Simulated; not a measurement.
```xyz
2
Lattice="3.751 0.000 0.000 0.000 3.751 0.000 0.000 0.000 3.760" Properties=species:S:1:pos:R:3 pbc="T T T" subject="The energy per atom of LaAg (P4/mmm)" method="plane-wave PAW DFT, PBEsol; relaxation of a reference phase for chemical potentials; PAW set soft_1" program="unnamed code" settings="cutoff 420 eV, 10×10×10 k-mesh, smearing width 0.05 eV, PAW set soft 1" cost="1 run, 7.2 s in all on 4 threads of Arm Neoverse V2, shared host (the runs of this entry)" formation_energy_from_la_dhcp_and_ag_fcc="-0.219 eV/atom" volume_per_atom_start_and_end="27.68 and 26.45 Å³" cell_vectors_at_the_end_lengths="3.751, 3.751, 3.760 Å"
La    1.875    1.875    1.880
Ag    0.000    0.000    0.000
```

[Logs are printed without paths, hosts, clocks, repeated set-up lines and the standing remarks that a program may print on its own settings, such as how far it seeks lower states.]

[Hosts, paths, dates, database ids (printed as entryN), source tags and the programs' standing remarks are cut or masked in the printed files.]
